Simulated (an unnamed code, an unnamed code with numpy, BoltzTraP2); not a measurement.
# What limits the mobility in SrC2

Estimate the carrier mobilities of SrC2 from masses, dielectric constants, phonons and deformation potentials.

Main program and level: unnamed code; DFT PBEsol, scalar-relativistic, plane waves, PAW.

**1. Starting point**

It takes space group I4/mmm (No. 139, tetragonal). Conventional cell: a = 4.114 Å, b = 4.114 Å, c = 6.766 Å, α = 90.00°, β = 90.00°, γ = 90.00°. Sr has 10 C at 2.79 to 2.97 Å nearest. Nearest to C lie 1 C at 1.19 Å and 5 Sr at 2.79 to 2.97 Å. Farther neighbours are not listed.

**2. The cell as tabulated**

The cell keeps its given size, so that the results do not carry the functional's error in volume. The ions relax in it.

input.yaml reads:

```yaml
crystal:
  lattice:
    - [-2.05715, 2.05715, 3.383]
    - [2.05715, -2.05715, 3.383]
    - [2.05715, 2.05715, -3.383]
  atoms:
    - { symbol: Sr, position: [0.0, 0.0, 0.0] }
    - { symbol: C, position: [0.412, 0.412, 0.0] }
    - { symbol: C, position: [0.588, 0.588, 0.0] }
kpoints:
  mp_grid: { grid: [10, 10, 10] }
hamiltonian:
  xc: pbesol
scf:
  occupations: { method: gaussian, width: 0.02 }
output:
  forces: true
  stress: true
  eigenvalues: true
  populations: true
relax:
  adjacent_minimum: "off"
  f_tol: 0.001
  max_steps: 60
```

The run is started by

```sh
$ dft run input.yaml --threads 2 --pin off --max-ram 5120MiB --backend cpu --events-out ev --progress --plain --runs-dir out
```

Numbers of over 12 decimals in the logs are rounded to 6 here.

Log:

```text
[...]
F+E_penalty+E_count = -3985.30119942 eV   max|allowed force component| = 3.072e-5 eV/Å
  atoms:
    - { symbol: Sr, position: [-1.4955986220117487e-19, -1.4955986220115366e-19, 0] }
    - { symbol: C, position: [0.406802, 0.406802, 0] }
    - { symbol: C, position: [0.593198, 0.593198, 0] }
--- Löwdin populations: 3 sites ---
  site symbol       q [e]
     0     Sr      8.3970
     1      C      4.6951
     2      C      4.6951
  spilling = 0.011824 (of n_electrons = 18.000000)
[key lines of the parts left out:]
SCF converged after 6 iterations
Free energy (F): -3985.301199 eV
Fermi energy:    5.392389 eV
P = ⅓ Tr σ = -1.5467 GPa (-15.467 kbar)
```

Elapsed: 9 s, on 2 threads of AMD EPYC 7R43, shared host; peak memory 0.44 GiB; 17 s of CPU time.

Step by step:

```
step  energy less that of the first step (eV)  largest force component (eV/Å)
   1                                   0.0000                          6.6194
   2                                  -0.2145                          0.6468
   3                                  -0.2172                          0.0771
   4                                  -0.2172                          0.0284
   5                                  -0.2172                          0.0000
   6                                  -0.2172                          0.0000
```

Forces are held to the 16 operations that the run works with; a distortion that breaks them can't arise in this run.

The atoms that moved most (Å):

```
atom     dx     dy      dz  length
  C3  0.000  0.000   0.035   0.035
  C2  0.000  0.000  -0.035   0.035
```

Final coordinates:

```cif
data_structure
_symmetry_space_group_name_H-M 'P 1'
_symmetry_Int_Tables_number 1
_cell_length_a 4.4619
_cell_length_b 4.4619
_cell_length_c 4.4619
_cell_angle_alpha 125.090
_cell_angle_beta 125.090
_cell_angle_gamma 81.389
_cell_volume 57.27
loop_
_atom_site_label
_atom_site_type_symbol
_atom_site_fract_x
_atom_site_fract_y
_atom_site_fract_z
_atom_site_occupancy
Sr1 Sr 0.00000 0.00000 0.00000 1
C2 C 0.40680 0.40680 0.00000 1
C3 C 0.59320 0.59320 0.00000 1
```

Numbers from this step:

| Item | Value |
| --- | --- |
| free energy | -3985.3012 eV |
| pressure | -1.547 GPa |
| energy per atom | -1328.4337 eV |
| volume per atom | 19.09 Å³ |
| VBM k | 0.4, 0.4, -0.4 |
| CBM k | 0, 0, -0.5 |
| gap on the ground-state mesh | 1.548 eV |
| direct gap on the ground-state mesh | 2.364 eV |

The relaxation ends 72 meV an atom lower, with a largest force component of 3.1e-5 eV/Å.

**3. Curvature at the band edges**

Central differences along 13 directions give the curvature at each extremum. Two step lengths are used, which the caption names.

input.yaml reads:

```yaml
crystal:
  lattice:
    - [-2.05715, 2.05715, 3.383]
    - [2.05715, -2.05715, 3.383]
    - [2.05715, 2.05715, -3.383]
  atoms:
    - { symbol: Sr, position: [0.0, 0.0, 0.0] }
    - { symbol: C, position: [0.4068024985, 0.4068024985, 0.0] }
    - { symbol: C, position: [0.5931975015, 0.5931975015, 0.0] }
kpoints:
  mp_grid: { grid: [10, 10, 10] }
hamiltonian:
  xc: pbesol
scf:
  occupations: { method: gaussian, width: 0.01 }
  n_extra_bands: 9
output:
  eigenvalues: true
  eigenstates:
    kpoints:
      - [0.0, 0.0, -0.5]
      - [-0.002619245, 0.002619245, -0.497380755]
      - [0.002619245, -0.002619245, -0.497380755]
      - [0.004307369, 0.004307369, -0.504307369]
      - [0.0, 0.0, -0.496295829]
      - [-0.003704171, 0.003704171, -0.5]
      - [0.001193684, 0.004897856, -0.501193684]
      - [-0.004897856, -0.001193684, -0.495102144]
      [... 151 more points cut here ...]
checkpoint:
  read: start.run
  write: ck
  compress: false
  write_wavefunctions: false
  write_every: 100000
```

Log:

```text
Warning: checkpoint.read: basis.xc_grid differs: saved 2, current 1 (points along each axis for each point of the dense box; where the key is left out runs that use forces, runs that use the stress, dielectric runs by a finite field, finite-displacement phonons, runs of phonons.displacement_patterns under a GGA or a meta-GGA, phonons by method: dfpt, dielectric runs by the response, runs on support functions, runs on [...]
[...]
--- Band table (eV; the first three rows and the last of 102) ---
  k-point 0: bands = [... 5 lower, 2.2917, 2.4390, 3.7731, 3.7731, 8.0507, 8.0507, 9.1918, 9.8623, ... 5 higher]
  k-point 1: bands = [... 5 lower, 2.2151, 2.3927, 3.6000, 3.7129, 7.7868, 8.4211, 9.5432, 10.2090, ... 5 higher]
  k-point 2: bands = [... 5 lower, 2.0576, 2.2500, 3.4793, 3.5931, 7.2203, 9.4092, 10.4826, 10.7682, ... 5 higher]
  k-point 101: bands = [... 5 lower, 0.9697, 3.3936, 3.3936, 4.5827, 7.9084, 10.4911, 11.5142, 11.5142, ... 5 higher]
[key lines of the parts left out:]
SCF converged after 6 iterations
Free energy (F): -3985.301200 eV
Fermi energy:    5.392399 eV
```

Run time: 4 s. Hardware: 2 threads; peak memory 0.39 GiB; 7.6 s of CPU time.

Numbers from this step:

* gap: 1.545 eV
* least direct gap at the extrema: 2.364 eV

Principal masses from central differences at 0.008 and 0.03 1/Å; none where several bands meet, where no mass tensor could be fitted or where the gap at the point is too small for a parabola. Band extrema:

```csv
band,point,k1,k2,k3,valleys in the zone,degeneracy,E - E_VBM (eV),direct gap there (eV),m1 (m_e),m2 (m_e),m3 (m_e),DOS mass of one valley (m_e),conductivity mass (m_e),non-parabolicity (1/eV)
conduction,X,0,0,-0.5,2,1,1.545,2.364,0.349,0.366,1.36,0.558,0.474,-
valence,Γ-M 0.76,0.3812,0.3812,-0.3812,2,1,0,3.415,1.32,3.81,3.81,2.67,2.33,-
valence,P,0.25,0.25,0.25,2,1,-0.1132,3.489,0.554,3.67,3.67,1.96,1.28,-
```

The refined gap is 1.545 eV, 3 meV under the value on the ground-state mesh, which misses an extremum.

**4. Deformation potentials**

Levels of different cells share no zero. Differences between bands need none; single edges are taken against the potential at the nuclei and a deep semicore band.

This step: DFT PBEsol, scalar-relativistic, plane waves, PAW (unnamed code with numpy post-processing).

Numbers from this step:

* modulus for uniform scaling (Voigt): 48.4 GPa
* conduction volume potential: 7.259 eV, from the deepest semicore band
* valence volume potential: 4.037 eV, from the deepest semicore band
* longitudinal constants: 78, 78, 180.5 GPa, along x, y and z of the run's Cartesian frame, ions relaxed
* effective acoustic potentials: 7.86, 5.3 eV, electrons and holes, as the scattering model takes them: the volume part, with a shear part where a uniaxial potential or b and d were obtained; below cubic symmetry the r.m.s. over the strain directions that were run, each counted once
* bulk modulus: 43.5 GPa
* volume deformation potential of the gap: 3.222 eV, dE_gap/dlnV
* pressure coefficient of the gap: -80.4 meV/GPa

Central differences at +-0.005; hydro per unit volume strain; mean over a degenerate set; potential at the nuclei: smooth potential under a Gaussian of 0.2 Å, mean over atoms; neither reference gives absolute potentials. Deformation, by row:

```
strain        band     point  kx (Å⁻¹)  ky (Å⁻¹)  kz (Å⁻¹)  dE/d(strain), from the electrostatic potential at the nuclei (eV)  the same from the deepest semicore band (eV)  lowest branch less the mean (eV)  highest branch less the mean (eV)
 hydro  conduction         X     0.764    -0.764         0                                                              5.003                                         7.259                                 -                                  -
 hydro     valence  Γ-M 0.76         0         0    -0.708                                                              1.781                                         4.037                                 -                                  -
    xx  conduction         X     0.764    -0.764         0                                                              4.191                                         6.341                                 -                                  -
    xx     valence  Γ-M 0.76         0         0    -0.708                                                              0.348                                         2.498                                 -                                  -
    zz  conduction         X     0.764    -0.764         0                                                               6.63                                         9.123                                 -                                  -
    zz     valence  Γ-M 0.76         0         0    -0.708                                                              4.571                                         7.064                                 -                                  -
```

One per cent more volume, by uniform scaling, moves the gap of 1.54 eV by +32 meV.

**5. Zone-centre phonons and dielectric response**

The response to fields and displacements at Γ gives ε∞, the Born charges and the optical modes.

This step: DFT PBEsol, scalar-relativistic, plane waves, PAW (unnamed code).

input.yaml, the sections that differ from step 3:

```yaml
scf:
  occupations: { method: fixed }
output:
  eigenvalues: true
phonons:
  method: dfpt
  dielectric: true
  rigid_motions: translations
# crystal, kpoints, hamiltonian: as in step 3
# checkpoint: removed
```

Log:

```text
[...]
Crystal: 3 atoms, lattice volume = 57.266 Å³
Basis set: ecut = 420 eV, 1143 PW (Γ), exchange–correlation on 60×60×60 points (8 copies of the dense FFT grid, shifted against one another)
Bands: 13, of which v1, the nominal top of the filled ones, is band 9 counted from 1 (8 counted from 0)
Symmetry: 16 space group operations
k-points: 282 of 1000 (irreducible under 2 space group operations, time reversal used)
[...]
optical modes at Γ + LO–TO along q̂ = [1.0000, 0.0000, 0.0000]:
      ω (cm⁻¹)  modes    IR ((D/Å)²/amu)
[...]
optical modes at Γ + LO–TO along q̂ = [0.0000, 1.0000, 0.0000]:
      ω (cm⁻¹)  modes    IR ((D/Å)²/amu)
[...]
optical modes at Γ + LO–TO along q̂ = [0.0000, 0.0000, 1.0000]:
      ω (cm⁻¹)  modes    IR ((D/Å)²/amu)
        172.84      2            14.0112
        228.41      2             0.0000
        330.37      1             5.7935
       1858.21      1             0.0000
[key lines of the parts left out:]
SCF converged after 7 iterations
Free energy (F): -3985.301199 eV
Fermi energy:    4.618260 eV
```

Elapsed: 77 s, on 2 threads; peak memory 1 GiB; 2.5 min of CPU time.

Numbers from this step:

- point group: 4/mmm

ε∞:

```
3.39 0.00 0.00
0.00 3.39 0.00
0.00 0.00 4.14
```

ε₀ (ions relaxed, fixed cell):

```
12.12  0.00  0.00
 0.00 12.12  0.00
 0.00  0.00  7.92
```

Born charge (rows field, columns displacement) (e), principal values of the symmetric part by kind of site:

| atom | atoms with these values | low | middle | high | mean |
| --- | --- | --- | --- | --- | --- |
| Sr1 | 1 | 2.18 | 2.39 | 2.39 | 2.32 |
| C2 | 2 | -1.20 | -1.20 | -1.09 | -1.16 |

In full for Sr1:

```
2.39 0.00 0.00
0.00 2.39 0.00
0.00 0.00 2.18
```

Transverse modes. Lines of the infrared spectrum (strongest = 100):

```csv
position (cm⁻¹),label,"IR intensity ((D/A)^2/amu), degenerate modes summed, relative"
173,Eu,100
228,Eg,0.0
239,A2u,41
1858,A1g,0.0
```

No LO-TO term; unit eigenvectors of the mass-weighted matrix. Modes at Γ, with each element's share of the kinetic energy:

```
mode  frequency (cm⁻¹)  symmetry  Sr %  C %
   1               0.0         -    78   22
   2               0.0         -    78   22
   3               0.0         -    78   22
   4             172.8        Eu    22   78
   5             172.8        Eu    22   78
   6             228.4        Eg     0  100
   7             228.4        Eg     0  100
   8             238.9       A2u    22   78
   9            1858.2       A1g     0  100
```

Displacements in mode 5 (172.8 cm⁻¹), the largest set to 1:
```
Sr1 -0.27  0.00  0.00
C2   1.00  0.00  0.00
C3   1.00  0.00  0.00
```

Displacements in mode 9 (1858.2 cm⁻¹), the largest set to 1:
```
Sr1  0.00  0.00  0.00
C2   0.00  0.00  1.00
C3   0.00  0.00 -1.00
```

The ions raise the dielectric constant from 3.64 to 10.7, as means over the axes. At Γ itself the modes leave out the LO-TO term; with it the longitudinal polar modes lie above their transverse partners.

**6. Models fed with these numbers**

The masses and dielectric data now enter closed formulas: Feynman's polaron for polar coupling, and, with the potentials and the stiffness, relaxation times for acoustic, polar and impurity scattering.

This step: DFT PBEsol, scalar-relativistic, plane waves, PAW (unnamed code with numpy post-processing).

This step gave:

```yaml
electron_hydrogenic_level: 56.1 meV, effective-mass donor or acceptor, conductivity mass and static constant
electron_bohr_radius: 12 Å
```

Parabolic valleys; elastic rates added, polar scattering with in-scattering (Rode's ladder). Electrons at 300 K, model:

```csv
n = N_ionised (cm^-3),mobility (cm²/Vs),|S| (uV/K),conductivity (S/cm),power factor (uW/cm K²)
1.00e15,40.1,1030,0.00642,0.00681
1.00e16,39.9,832,0.0639,0.0442
1.00e17,38.8,635,0.621,0.251
1.00e18,34.9,443,5.59,1.1
1.00e19,29.3,258,46.9,3.12
1.00e20,26.6,108,426,4.93
```

Isotropic Froehlich model, one effective LO mode; binding, v, w, mass and radius near 0 K, while the mobility takes v and w at 300 K. Polarons, by row:

```csv
carrier,Froehlich alpha,alpha hw (meV),Feynman binding energy (meV),v,w,model mass v²/w² (band masses),radius (Å),Hellwarth mobility at 300 K (cm²/Vs)
electron,2.48,101,105,3.28,2.59,1.6,20.2,18.9
hole,5.43,221,245,4.27,1.97,4.7,5.59,0.75
```

300 K, model. The mobility, electron, mobility by carriers:

```csv
carriers (cm^-3),"mobility, electron, mobility (cm²/Vs)"
1.0e15,40.1
1.0e16,39.9
1.0e17,38.8
1.0e18,34.9
1.0e19,29.3
1.0e20,26.6
```

Models at n = N_ionised = 1e16 cm^-3; no intervalley or optical deformation scattering. The electron mobility by temperature; values in cm²/Vs:

```
temperature (K)  Hellwarth polaron  acoustic  polar optical  impurity  total
            100                213      2910           1560     10300    795
            150               60.2      1590            284     16600    224
            200               33.2      1030            113     23500   98.4
            300               18.9       561           43.5     38800   39.9
            400               14.4       364           27.3     55700   25.2
            500               12.3       261             21     74000   19.3
            700               10.1       157           15.7     1.1e5     14
```

Models at n = N_ionised = 1e16 cm^-3; no intervalley or optical deformation scattering. Hole mobility, Hellwarth polaron against temperature:

```csv
temperature (K),"hole mobility, Hellwarth polaron (cm²/Vs)"
100,9.15
150,2.46
200,1.3
300,0.75
400,0.612
500,0.558
700,0.514
```

Formulas: α = (e²/4πε₀ħ)(1/ε∞ − 1/ε₀)√(m/2ħω) with the density-of-states mass of one valley; Feynman's variational v and w at temperature (Ōsaka), with Hellwarth's mobility on the conductivity mass; acoustic rate ∝ D² kT g(E)/C; Brooks–Herring impurities; elastic rates added at each energy, and the polar term solved with its in-scattering on Rode's ladder of energies E ± ħω; hydrogenic level 13.6 eV · m/ε₀² on the conductivity mass. The relaxation-time rows were computed again from the same inputs, since a first pass had left out the in-scattering and read low.

The models took:

| Property | Result |
| --- | --- |
| masses from | DFT PBEsol, scalar-relativistic, plane waves, PAW  |
| coupling from | DFT PBEsol, scalar-relativistic, plane waves, PAW  |
| ε∞ | 3.638  |
| ε static | 10.72  |
| LO energy | 40.68 meV, effective (Hellwarth-Biaggio B) |
| longitudinal modulus | 112.1 GPa |
| potential reference | deepest semicore band  |
| electron DOS mass | 0.558 m_e, one valley and band |
| electron conductivity mass | 0.474 m_e |
| electron valleys or bands | 2  |
| electron deformation potential | 7.86 eV (0.5 at least) |
| hole DOS mass | 2.67 m_e, one valley and band |
| hole conductivity mass | 2.33 m_e |
| hole valleys or bands | 2  |

**7. Results**

- electron polaron: α = 2.48, binding 105 meV, Hellwarth mobility (polar modes) 18.9 cm²/Vs at 300 K
- hole polaron: α = 5.43, binding 245 meV, Hellwarth mobility (polar modes) 0.75 cm²/Vs at 300 K
- electron mobility, model, 300 K, 1e17 cm⁻³: 38.8 cm²/Vs
- electron hydrogenic level: 56.1 meV, effective-mass donor or acceptor, conductivity mass and static constant
- electron bohr radius: 12 Å

**Reading.** The relaxation-time mobilities include in-scattering, computed again from the inputs after a first pass without it. Both carriers couple with intermediate strength, and form large polarons of raised mass. No relaxation-time mobility is given for the hole: its polar coupling is too strong for a scattering picture. The continuum model cannot tell whether a carrier traps itself on a few atoms, as holes do in many halides and oxides. Two models stand side by side: the polaron model dresses the carrier and counts polar modes alone, while the relaxation-time model keeps the bare mass and adds acoustic and impurity scattering, so their mobilities need not agree. Hellwarth's formula also reads low where kT is well under the phonon energy, by about 3kT/2ħω. For electrons at 300 K and 1e16 cm⁻³ the polar optical scattering limits the model's mobility. The masses differ strongly by direction, which one averaged mobility hides. These are closed-form models on parabolic, isotropic bands, good for trends. They leave out intervalley, optical deformation and piezoelectric scattering, so where polar coupling is weak the mobilities can be several times too high, for holes up to ten times. Semilocal functionals usually give gaps that are too small, and light masses that are too light along with them. Spin–orbit coupling is left out, which can shift and split bands of the heavier elements. The cell is held at the given size, where this functional leaves a pressure of -1.5 GPa; gaps, masses and elastic constants belong to that cell. Below cubic symmetry pressure strains the axes unequally, so the pressure coefficient is built from the potentials along the axes and differs from −a/B.

[Launcher and loader lines and one remark on files are left out of these logs.]

[Logs are printed without paths, hosts, clocks, repeated set-up lines and the standing remarks that a program may print on its own settings, such as how far it seeks lower states.]

[Hosts, paths, dates, database ids (printed as entryN), source tags and the programs' standing remarks are cut or masked in the printed files.]
